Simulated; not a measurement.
## Ni3GeC, mode at q = (0, -0.5, -0.5) of 114.9i cm⁻¹, pattern of space group no. 127: energy from the parent against largest atomic shift, fitted and tested on a withheld row

System: Ni3GeC, mode at q = (0, -0.5, -0.5) of 114.9i cm⁻¹, pattern of space group no. 127, 6 Ni, 2 Ge and 2 C in the cell. Cell as run: a = 3.762, b = 5.320, c = 5.320 Å, angles 90.0, 90.0, 90.0°, 10 atoms. From the study “Ni3GeC (Pm-3m): a soft mode frozen in”.

Method: DFT PBEsol, scalar-relativistic, plane waves, PAW; PAW set soft_1. Settings shared by all rows: cutoff 420 eV, Methfessel-Paxton occupations, smearing width 0.2 eV. Each path keeps the symmetry of its pattern, so a lower phase may lie along a pattern not tried. The q mesh stands for a supercell only 7.5 Å across, so branches between the solved wavevectors are rough. The phonon runs are without spin polarisation, although Ni often carries a moment. A phonon run warned that its eigensolver left some bands unconverged in a pass.

Results; the value marked ? is withheld:

```csv
largest atomic shift (Å),energy from the parent (meV/atom)
0,0.00
0.04,-0.92
0.08,-3.65
0.14,-10.72
0.22,-23.54
0.32,-37.78
0.45,?
0.6,6.03
```

**Question.** Fit the rows given and predict the energy from the parent at largest atomic shift = 0.45 Å.

**Law.** Measured from the parent, where it is zero, the energy is expanded in even powers of the amplitude, as for a mode whose two signs are alike. In symbols, E = c2 u² + c4 u⁴ + c6 u⁶, with energy from the parent in meV/atom.

**Fit.** Least squares on 6 rows gives c2 = -598.498, c4 = 2451.17 and c6 = -2061.51.

```csv
largest atomic shift (Å),computed,fit,computed − fit
0.04,-0.92,-0.951,0.031
0.08,-3.65,-3.731,0.081
0.14,-10.72,-10.804,0.084
0.22,-23.54,-23.459,-0.081
0.32,-37.78,-37.797,0.017
0.6,6.03,6.031,-0.001
```

The quadratic term is negative, so the parent is unstable along this mode; the fit's minimum lies at u = 0.388 Å, 41.6 meV/atom down.

**Prediction.** At largest atomic shift = 0.45 Å the law predicts -37.801 meV/atom. The computed value is -39.61 meV/atom, 1.809 below the prediction (4.8 % of it). The row lies between fitted rows, so this is an interpolation. The miss is 30 times the rms residual of the fit, 0.060.

So the prediction fails: the law follows the fitted rows but not this one.

Wall times in the study that this comes from, which may hold more runs than are used here (PBEsol, Ni3GeC, cutoff 420 eV), all on 4 threads of Arm Neoverse V2, shared host:

| run | atoms | k-mesh | q-mesh | runs | wall time |
| --- | --- | --- | --- | --- | --- |
| SCF | 5 | 6×6×6 | – | 1 | 1.6 s |
| cell relaxation | 5 | 10×10×10 | – | 1 | 14 s |
| cell relaxation | 5 | 12×12×12 | – | 1 | 13 s |
| DFPT phonons | 5 | 12×12×12 | – | 1 | 2.4 min |
| DFPT phonons | 5 | 12×12×12 | 2×2×2 | 3 | 10 to 11 min each |
| SCF | 5 | 12×12×12 | – | 2 | 3.5 s each |
| SCF | 10 | 10×10×6 | – | 6 | 13 to 21 s each |
| cell relaxation | 10 | 10×10×6 | – | 2 | 55 s to 1.9 min each |
| DFPT phonons | 10 | 10×10×6 | – | 1 | 24 min |
| SCF | 10 | 10×8×8 | – | 8 | 15 to 21 s each |

[Logs are printed without paths, hosts, clocks, repeated set-up lines and the standing remarks that a program may print on its own settings, such as how far it seeks lower states.]

[Hosts, paths, dates, database ids (printed as entryN), source tags and the programs' standing remarks are cut or masked in the printed files.]
